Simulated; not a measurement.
The crystal is SiO2 (Cristobalite).

The database entry behind the starting cell lists a temperature of 340 K, so it need not match the best structure at ambient conditions.

```xyz
12
Lattice="4.9820 0.0000 0.0000 0.0000 4.9820 0.0000 0.0000 0.0000 6.9630" Properties=species:S:1:pos:R:3 pbc="T T T"
Si    1.4895    1.4895    0.0000
Si    1.0015    3.9805    1.7408
Si    3.4925    3.4925    3.4815
Si    3.9805    1.0015    5.2222
O     1.1951    0.5155    1.2403
O     1.9755    3.6861    2.9811
O     3.7869    4.4665    4.7218
O     3.0065    1.2959    6.4626
O     3.6861    1.9755    3.9819
O     4.4665    3.7869    2.2412
O     1.2959    3.0065    0.5004
O     0.5155    1.1951    5.7227
```

The cell and positions come from the Crystallography Open Database and are kept as given unless a step says otherwise.

Gaps computed with an electronic-structure code without a self-energy: LDA 5.52 eV, PBE 5.77 eV and HSE06 7.54 eV. The mean ε∞ by PBE perturbation theory is 2.26.

Question: What gap should G0W0 on PBE give (4×4×2 mesh, 947 empty bands, screening to 180 eV, PAW set soft_1 files)?

About 8.81 eV: on its mesh the run moves the gap from 5.77 eV by +3.05 eV. Among the scalar-relativistic levels given, HSE06 is nearest (−1.27 eV). One-shot corrections scale roughly with one over ε∞, here 0.44. Bands and cutoff are finite, so the gap is not at the basis limit. The miss can reach some tenths of an eV and take either sign; the mesh is an error of its own. The 4×4×2 mesh is coarse for this cell (its supercell is 14 Å along the shortest edge). The RPA ε∞ on it, from the PBE start, is 2.15; such meshes misread the long-range screening, most where the gap is narrow.

Measured cost of this study's runs, whether or not they are used above (SiO2, 12 atoms, cutoff 420 eV), all on 1 × NVIDIA H100 80GB HBM3 (shared by up to 6 runs) with 3 threads of AMD EPYC 7R13 (Zen 3), shared host:

| run | level | k-mesh | empty bands | screening cutoff | frequencies | wall time |
| --- | --- | --- | --- | --- | --- | --- |
| SCF and bands | PBE | 6×6×4 | – | – | – | 9.6 s |
| G0W0 | PBE | 4×4×2 | 947 | 180 eV | contour deformation | 60 s |
| SCF and bands | HSE06 | 4×4×2 | – | – | – | 34 s |
| dielectric response | PBE | 4×4×4 | – | – | – | 34 s |
| SCF and bands | LDA | 6×6×4 | – | – | – | 10 s |

[Paths, hosts, dates, memory and timing lines, banners, echoed tables and standing remarks are left out of the program output.]

[Logs are printed without paths, hosts, clocks, repeated set-up lines and the standing remarks that a program may print on its own settings, such as how far it seeks lower states.]

[Runs of the session that timed out or met a known fault of the program may be left out.]

[Cells called generated may have been cut or substituted from an entry of the Crystallography Open Database or the Materials Project.]

[Hosts, paths, dates, database ids (printed as entryN), source tags and the programs' standing remarks are cut or masked in the printed files.]
